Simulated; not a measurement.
# SrMoO3 (Pm-3m): phonons and vibrational spectra, part 2 of 3

Wanted: phonon frequencies of SrMoO3 (Pm-3m) and what follows from them.

DFT PBEsol, scalar-relativistic, plane waves, PAW; PAW set soft_1.

So far. Step 4 (Relaxing to small forces for the phonons): The forces vanish by symmetry and the pressure is -0.003 GPa, within the tolerances set. The cell now holds 12.33 Å³/atom. The relaxed cell has a = 3.951 Å (conventional setting).

## Step 5: Linear response at the zone centre

The zone centre comes first: it holds the modes that light can see, as far as symmetry allows. No field response is asked, since the mesh shows no gap.

input.yaml

```yaml
crystal:
  lattice:
    - [3.9505404181, 0.0, 0.0]
    - [0.0, 3.9505404181, 0.0]
    - [0.0, 0.0, 3.9505404181]
  atoms:
    - { symbol: Sr, position: [0.5, 0.5, 0.5] }
    - { symbol: Mo, position: [0.0, 0.0, 0.0] }
    - { symbol: O, position: [0.5, 0.0, 0.0] }
    - { symbol: O, position: [0.0, 0.5, 0.0] }
    - { symbol: O, position: [0.0, 0.0, 0.5] }
kpoints:
  mp_grid: { grid: [12, 12, 12] }
hamiltonian:
  xc: pbesol
  pseudopotentials: { kind: paw, paw: { folder: soft_1 }, xc_functional: pbe }
scf:
  occupations: { method: methfessel_paxton, width: 0.2 }
output:
  eigenvalues: true
phonons:
  method: dfpt
```

On the command line:

```bash
> dft run input.yaml --threads 4 --pin off --max-ram 10240MiB --backend cpu --events-out ev --progress --plain --runs-dir out
```

Numbers of over 12 decimals in the logs are rounded to 6 here.

Output:

```text
zone centre: on kpoints.mp_grid the ground state, and the responses unless they are solved on pairs of k-points, stand on 343 of the mesh's 1728 k-points, reduced under 8 symmetry operations, with k and −k counted as one. Each operation leaves every solved displacement unchanged or reverses it
[...]
Crystal: 5 atoms, lattice volume = 61.655 Å³
Basis set: ecut = 420 eV, 1213 PW (Γ), exchange–correlation on 54×54×54 points (8 copies of the dense FFT grid, shifted against one another)
Bands: 26, of which v1, the nominal top of the filled ones, is band 21 counted from 1 (20 counted from 0)
Symmetry: 48 space group operations
k-points: 343 of 1728 (irreducible under 8 space group operations)
[...]
SCF iter   1: F=—  HF=-10079.042131 eV  |F-HF|=—  |Δ(HF+E_count)|=         —  Δρ=8.39e-2  dr2=8.19e0  ethr=3.10e-3  ⟨swp⟩=7.2  Hψ=105818  notcnv=0
[...]
SCF iter  11: F=-10077.093791 eV  HF=-10077.093791 eV  |F-HF|=5.46e-12  |Δ(HF+E_count)|=  1.64e-10  S|Δr|=    0.00e0  Δρ=1.26e-7  dr2=7.20e-12  ethr=1.00e-12  ⟨swp⟩=12.7  Hψ=67376  notcnv=0
SCF 1 converged in 11 iterations: F = -10077.093791 eV  dr2 = 7.20e-12
[...]
DFPT response loops at Γ: preconditioner auto → Kerker (q_TF=auto, 2.559 Å⁻¹) (partly filled bands, converged f_vac=0.001); β = 1.00, the filter's whole step (`scf.mixing.beta` (0.50) is not read by the response loops under this deck's `scf.mixing.preconditioner`; to damp them name `kerker` or `kerker_dos`, under which they read `scf.mixing.beta`, and type it under 1.00, their step now; both keys bind the ground state too); Broyden in place of MSR1
SCF converged after 11 iterations
[...]
Free energy (F): -10077.093791 eV
[...]
Internal energy: -10077.092911 eV  (E = F + TS)
E sigma→0 (E₀):  -10077.093571 eV
Entropy (-TS):   -0.000881 eV (-0.176 meV/atom)
Fermi energy:    14.114822 eV
[...]
--- Band table (eV; the first three rows and the last of 343) ---
  k-point 0: bands = [... 17 lower, 10.0971, 10.0971, 10.0971, 12.0138, 12.0138, 12.0138, 15.9209, 15.9209, ... 6 higher]
  k-point 1: bands = [... 17 lower, 9.8303, 10.0428, 10.0428, 12.0270, 12.2597, 12.2597, 15.9241, 16.1590, ... 6 higher]
  k-point 2: bands = [... 17 lower, 9.2739, 9.9603, 9.9603, 12.0635, 12.8329, 12.8329, 15.9279, 16.4692, ... 6 higher]
  k-point 342: bands = [... 17 lower, 10.5920, 10.5920, 10.5920, 15.8986, 15.8986, 15.8986, 17.4618, 17.4618, ... 6 higher]
--- Phonons (Γ-DFPT): 4 representative perturbations + reference, on 343 of 1728 k-points (Σ response iterations 12) ---
  k mesh reduced under 8 symmetry operations, with k and −k counted as one. Each operation leaves every solved displacement unchanged or reverses it
  ASR residual: 2.794e-4 → 0.000e0 eV/Å²; symmetrization residual: 5.456e-6 eV/Å²
  ASR residual per site (eV/Å²): 2.11e-4 2.76e-4 2.79e-4 2.79e-4 2.79e-4
  Γ frequencies (cm⁻¹): 0.00 0.00 0.00 104.79 104.79 104.79 315.62 315.62 315.62 383.92 383.92 383.92 643.91 643.91 643.91
  non-analytic LO–TO correction: not included (Born effective charges unavailable; polar crystals: no LO–TO splitting at Γ)
```

The job ended after 68 s (4 threads of Arm Neoverse V2, shared host; peak memory 1.8 GiB; 4.3 min of CPU time).

Reading the cycles: dr2 is the Hartree energy of the density residual (eV), the measure of convergence; HF is the Harris–Foulkes estimate of the energy, which meets the free energy F at convergence.

Numbers from this step:

* sum-rule residual before enforcement: 2.79e-4 eV/Å²
* point group: m-3m
* highest optical mode at the zone centre (no LO-TO term): 643.9 cm⁻¹
* lowest optical zone-centre mode: 104.8 cm⁻¹

Patterns of degenerate modes are one choice out of their space. Modes at Γ, with each element's share of the kinetic energy:

```
mode  frequency (cm⁻¹)  symmetry  Sr %  Mo %  O %
   1               0.0  acoustic    38    41   21
   2               0.0  acoustic    38    41   21
   3               0.0  acoustic    38    41   21
   4             104.8       T1u    62    23   15
   5             104.8       T1u    62    23   15
   6             104.8       T1u    62    23   15
   7             315.6       T2u     0     0  100
   8             315.6       T2u     0     0  100
   9             315.6       T2u     0     0  100
  10             383.9       T1u     0    27   72
  11             383.9       T1u     0    27   72
  12             383.9       T1u     0    27   72
  13             643.9       T1u     0     9   91
  14             643.9       T1u     0     9   91
  15             643.9       T1u     0     9   91
```

Displacements in mode 4 (104.8 cm⁻¹), the largest set to 1:
```
Sr1  0.00  1.00 -0.81
Mo2  0.00 -0.58  0.47
O3   0.00 -0.70  0.56
O4   0.00 -0.61  0.56
O5   0.00 -0.70  0.49
```

Displacements in mode 8 (315.6 cm⁻¹), the largest set to 1:
```
Sr1  0.00  0.00  0.00
Mo2  0.00  0.00  0.00
O3   0.00  0.36 -1.00
O4  -0.28  0.00  1.00
O5   0.28 -0.36  0.00
```

Before it was imposed, the acoustic sum rule was missed by 2.8e-4 eV/Å². Small misses are needed for a sound result but don't prove that mesh and cutoff are converged. The lowest optical mode is real, 105 cm⁻¹.

## Step 6: Response at finite wavevector

Stability and thermal properties need the whole zone. Linear response on a 4×4×4 q mesh gives force constants as far as a supercell of that size would.

input.yaml: that of step 5 with these lines changed.

```diff
@@ -22 +22,8 @@
   method: dfpt
+  qmesh: [4, 4, 4]
+  temperatures: { t_max: 1000, t_step: 50 }
+  qpath:
+    path:
+      - [[0.0, 0.0, 0.0], [0.0, 0.5, 0.0], [0.5, 0.5, 0.0], [0.0, 0.0, 0.0], [0.5, 0.5, 0.5], [0.0, 0.5, 0.0]]
+      - [[0.5, 0.5, 0.5], [0.5, 0.5, 0.0]]
+    npoints: 10
```

Output:

```text
[...]
Crystal: 5 atoms, lattice volume = 61.655 Å³
Basis set: ecut = 420 eV, 1213 PW (Γ), exchange–correlation on 54×54×54 points (8 copies of the dense FFT grid, shifted against one another)
Bands: 26, of which v1, the nominal top of the filled ones, is band 21 counted from 1 (20 counted from 0)
Symmetry: 48 space group operations
k-points: 84 of 1728
[...]
SCF iter   1: F=—  HF=-10079.041790 eV  |F-HF|=—  |Δ(HF+E_count)|=         —  Δρ=8.39e-2  dr2=8.18e0  ethr=3.10e-3  ⟨swp⟩=7.2  Hψ=25777  notcnv=0
[...]
SCF iter  11: F=-10077.093791 eV  HF=-10077.093791 eV  |F-HF|=3.64e-12  |Δ(HF+E_count)|=  1.46e-10  S|Δr|=    0.00e0  Δρ=1.27e-7  dr2=7.22e-12  ethr=1.00e-12  ⟨swp⟩=12.7  Hψ=16563  notcnv=0
SCF 1 converged in 11 iterations: F = -10077.093791 eV  dr2 = 7.22e-12
[...]
SCF iter   9: F=-10077.093791 eV  HF=-10077.093791 eV  |F-HF|=3.64e-12  |Δ(HF+E_count)|=  3.64e-12  S|Δr|=    0.00e0  Δρ=7.32e-8  dr2=3.97e-12  ethr=1.00e-12  ⟨swp⟩=2.0  Hψ=3864  notcnv=0
SCF 2 converged in 9 iterations: F = -10077.093791 eV  dr2 = 3.97e-12
phonons: the bands overlap, so this run is a metal and interpolates without the dipole-dipole term. If the crystal is really an insulator or semiconductor, its LO-TO splitting is missing
NSCF: frozen V_eff on 84 k-points
WARN: eigensolver did not converge in 8 slots of this pass, the one above among them; of largest residual over every band (k=53): 1 band(s) unlocked (lowest unlocked band 30, counted from 0; max residual 1.21e-3 eV among the unlocked bands, 1.21e-3 eV over every band); of lowest unlocked band (k=21): band 30
[...]
DFPT response loops at q = (0, 0, 0) (fractional): preconditioner auto → Kerker (q_TF=auto, 2.559 Å⁻¹) (partly filled bands, converged f_vac=0.001); β = 1.00, the filter's whole step (`scf.mixing.beta` (0.50) is not read by the response loops under this deck's `scf.mixing.preconditioner`; to damp them name `kerker` or `kerker_dos`, under which they read `scf.mixing.beta`, and type it under 1.00, their step now; both keys bind the ground state too); Broyden in place of MSR1
[...]
SCF converged after 11 iterations
[...]
Free energy (F): -10077.093791 eV
[...]
Internal energy: -10077.092911 eV  (E = F + TS)
E sigma→0 (E₀):  -10077.093571 eV
Entropy (-TS):   -0.000881 eV (-0.176 meV/atom)
Fermi energy:    14.114822 eV
[...]
--- Band table (eV; the first three rows and the last of 84) ---
  k-point 0: bands = [... 17 lower, 10.0971, 10.0971, 10.0971, 12.0138, 12.0138, 12.0138, 15.9209, 15.9209, ... 6 higher]
  k-point 1: bands = [... 17 lower, 9.8303, 10.0428, 10.0428, 12.0270, 12.2597, 12.2597, 15.9241, 16.1590, ... 6 higher]
  k-point 2: bands = [... 17 lower, 9.2739, 9.9603, 9.9603, 12.0635, 12.8329, 12.8329, 15.9279, 16.4692, ... 6 higher]
  k-point 83: bands = [... 17 lower, 10.5920, 10.5920, 10.5920, 15.8986, 15.8986, 15.8986, 17.4618, 17.4618, ... 6 higher]
--- Phonons (Γ-DFPT): 4 representative perturbations + reference (Σ response iterations 12) ---
  ASR residual: 2.817e-4 → 0.000e0 eV/Å²; symmetrization residual: 5.346e-6 eV/Å²
  ASR residual per site (eV/Å²): 2.15e-4 2.78e-4 2.82e-4 2.82e-4 2.82e-4
[...]
--- Phonons (arbitrary-q DFPT): 10 irreducible q on the 4×4×4 mesh ---
  q = [0.0000, 0.0000, 0.0000] (star 1, of the zone-centre solve; hermiticity 3.87e-7, symmetrization 1.89e-13): -0.00 -0.00 -0.00 104.79 104.79 104.79 315.62 315.62 315.62 383.92 383.92 383.92 643.91 643.91 643.91
  q = [0.0000, 0.0000, 0.2500] (star 6, 9 solved perturbations in 4536 linear systems a pass and spin channel, the states on 588 of 1728 k-point pairs; hermiticity 3.73e-7, symmetrization 5.43e-14): 62.47 62.47 108.15 108.15 109.19 176.32 308.94 308.94 328.40 371.83 371.83 430.00 638.23 638.23 687.04
[...]
q = [0.0000, 0.2500, -0.5000] (star 12, 15 solved perturbations on 588 of 1728 k-point pairs; hermiticity 3.32e-7, symmetrization 6.68e-15): 80.17 90.08 110.86 145.53 169.63 202.50 247.65 292.18 338.40 371.03 382.64 444.46 623.22 677.93 687.28
[...]
sum rule: each row above includes the acoustic sum rule's correction from the zone centre's row sums; it moved no ω² by more than (2.19 cm⁻¹)²
  mesh force constants: q→R imaginary residual 9.23e-19; ASR residual 2.817e-4 → 0.000e0 eV/Å²; symmetrization residual 2.487e-14 eV/Å²
  interpolated dispersion: 62 rows × 15 modes
  density of states and harmonic sums: on the 16×16×16 q-mesh, interpolated from the force constants of a 4×4×4 supercell (no non-analytic term)
  largest difference from the sums on the solved wave vectors: F 3.72e-2 eV, S 5.28e-5 and C_V 1.55e-5 eV/K
  zero-point energy: 0.300138 eV/cell   skipped modes (ω ≤ 0): 10, of them read as no rigid motion or as one in doubt: 7 (6.592e-3 modes/cell left out, lowest -21.20 cm⁻¹)   left out of the sums: 4.88e-4 of the cell's modes: C_V's classical limit lies that fraction below 3 k_B per atom; for a crystal, a wire or a layer, F and S can be off by more, and a phonons.interpolated_qmesh denser along its periods is the remedy for the sampling
```

It took 30 min on 4 threads; peak memory 5.9 GiB.

Numbers from this step:

| Property | Result |
| --- | --- |
| sum-rule residual before enforcement | 2.82e-4 eV/Å² |
| lowest frequency on the path | -21.19 cm⁻¹ |
| highest frequency on the path or at a solved wavevector | 714.2 cm⁻¹ |
| lowest mode on the q mesh (acoustic modes at Γ apart) | -21.16 cm⁻¹ |

Frequencies (cm⁻¹) solved at each irreducible wavevector; negative means imaginary. Frequencies by wavevector, by row:

```csv
q in reciprocal lattice units,star,mode 1,mode 2,mode 3,mode 4,mode 13,mode 14,mode 15
0 0 0,1,0,0,0,104.8,643.9,643.9,643.9
0 0 0.25,6,62.5,62.5,108.2,108.2,638.2,638.2,687
0 0 -0.5,3,81.7,81.7,120.8,120.8,630.2,630.2,678.5
0 0.25 0.25,12,75.7,82.9,108.4,122.8,632,683.6,686.7
0 0.25 -0.5,12,80.2,90.1,110.9,145.5,623.2,677.9,687.3
0 -0.5 -0.5,3,31.5,78.8,96,96,613.4,689.1,701.4
0.25 0.25 0.25,8,91.5,91.5,100,164.3,681.4,683.6,683.6
0.25 0.25 -0.5,12,89.1,97.7,108,164.5,677.2,680.4,688.2
0.25 -0.5 -0.5,6,-10.7,96.1,103.7,103.7,678.3,691.7,704.3
-0.5 -0.5 -0.5,1,-21.2,-21.2,-21.2,110.5,709.8,709.8,714.2
```

Interpolated from a 4×4×4 q mesh. The phonon branches at the labelled points (cm⁻¹):

| point | branch 1 | branch 2 | branch 3 | branch 4 | branch 12 | branch 13 | branch 14 | branch 15 |
| --- | --- | --- | --- | --- | --- | --- | --- | --- |
| Γ | 0 | 0 | 0 | 105 | 384 | 644 | 644 | 644 |
| halfway | 62 | 62 | 108 | 108 | 430 | 638 | 638 | 687 |
| X | 82 | 82 | 121 | 121 | 456 | 630 | 630 | 678 |
| halfway | 80 | 90 | 111 | 146 | 444 | 623 | 678 | 687 |
| M | 32 | 79 | 96 | 96 | 416 | 613 | 689 | 701 |
| halfway | 76 | 83 | 108 | 123 | 433 | 632 | 684 | 687 |
| Γ | 0 | 0 | 0 | 105 | 384 | 644 | 644 | 644 |
| halfway | 92 | 92 | 100 | 164 | 431 | 681 | 684 | 684 |
| R | -21 | -21 | -21 | 110 | 405 | 710 | 710 | 714 |
| halfway | 89 | 98 | 108 | 164 | 436 | 677 | 680 | 688 |
| X | 82 | 82 | 121 | 121 | 456 | 630 | 630 | 678 |
| jump to R | -21 | -21 | -21 | 110 | 405 | 710 | 710 | 714 |
| halfway | -11 | 96 | 104 | 104 | 410 | 678 | 692 | 704 |
| M | 32 | 79 | 96 | 96 | 416 | 613 | 689 | 701 |

Tetrahedra on a 16×16×16 mesh, mean over bins of 10 cm-1. Interpolated from a 4×4×4 q mesh. Table of phonon density of states by wavenumber; read off at these points:

wavenumber (cm⁻¹), phonon density of states (1/cm⁻¹/cell) and a bar:
```
      -25     0.0000 
        5     0.0002 
       25     0.0009 
       55     0.0066 ##
       75     0.0368 ############
       85     0.0847 ############################
      105     0.0918 ##############################
      125     0.0215 #######
      155     0.0302 ##########
      175     0.0262 #########
      205     0.0208 #######
      235     0.0274 #########
      255     0.0177 ######
      285     0.0333 ###########
      295     0.0489 ################
      305     0.0320 ##########
      335     0.0209 #######
      355     0.0086 ###
      385     0.0553 ##################
      405     0.0265 #########
      435     0.0379 ############
      455     0.0058 ##
      485     0.0000 
      515     0.0000 
      535     0.0000 
      565     0.0000 
      585     0.0000 
      615     0.0020 #
      635     0.0286 #########
      665     0.0228 #######
      685     0.0830 ###########################
      715     0.0004
```

The partial phonon density of states has structure finer than the step of the table below, so its rows give means over 20 cm⁻¹, whole bins alone (the curve runs from -10 to 744 cm⁻¹). Peaks (cm⁻¹: height): Mo 160.7: 0.0175, 227.1: 0.0146, 288.8: 0.0133, 388.4: 0.00973, 435.8: 0.00633, 639.7: 0.00241; O 160.7: 0.0238, 293.5: 0.0337, 388.4: 0.0435, 435.8: 0.0260, 687.2: 0.0777; Sr 103.8: 0.0721.

Phonopy on the run's constants, 15x15x15 mesh, Gaussian sigma 5.4 cm-1. Interpolated from a 4×4×4 q mesh. The partial phonon density of states by wavenumber; means over each step; values in 1/cm⁻¹/cell:

```
wavenumber (cm⁻¹)       Mo        O       Sr
                0   2.1e-5   1.3e-5   1.9e-5
               20   1.5e-4   9.7e-4   1.5e-4
               40   6.0e-4  0.00188   9.3e-4
               60  0.00152  0.00188  0.00597
               80  0.00272  0.00513   0.0512
              100  0.00484  0.00403   0.0639
              120  0.00837   0.0101   0.0184
              140   0.0102   0.0100  0.00281
              160   0.0156   0.0194  0.00236
              180  0.00942  0.00968   8.4e-4
              200  0.00747  0.00833   4.0e-4
              220   0.0137   0.0114   9.0e-4
              240   0.0116  0.00924   6.2e-4
              260  0.00824  0.00698   1.9e-4
              280   0.0105   0.0151   2.9e-4
              300  0.00751   0.0305   1.9e-4
              320  0.00301   0.0178   2.1e-5
              340  0.00253   0.0169   1.0e-5
              360  0.00316   0.0186   3.4e-5
              380  0.00803   0.0377   2.5e-4
              400  0.00490   0.0310   2.5e-4
              420  0.00268   0.0166   8.1e-5
              440  0.00533   0.0205   1.2e-4
              460  0.00112  0.00317   1.3e-5
              480   1.8e-6   4.6e-6        0
              500        0        0        0
              520        0        0        0
              540        0        0        0
              560        0        0        0
              580        0        0        0
              600   1.8e-5   1.9e-4        0
              620   8.3e-4  0.00821        0
              640  0.00221   0.0242        0
              660  0.00148   0.0218        0
              680  0.00156   0.0497        0
              700   7.1e-4   0.0376        0
              720   8.8e-6  0.00139        0
```

Symmetry leaves 10 wavevectors to solve. The lowest mode among them, the acoustic zeros apart, lies at q = (-0.5, -0.5, -0.5) and is imaginary, 21.2i cm⁻¹, so the energy falls along it.

[end of part 2 of 3]

[Logs are printed without paths, hosts, clocks, repeated set-up lines and the standing remarks that a program may print on its own settings, such as how far it seeks lower states.]

[Hosts, paths, dates, database ids (printed as entryN), source tags and the programs' standing remarks are cut or masked in the printed files.]
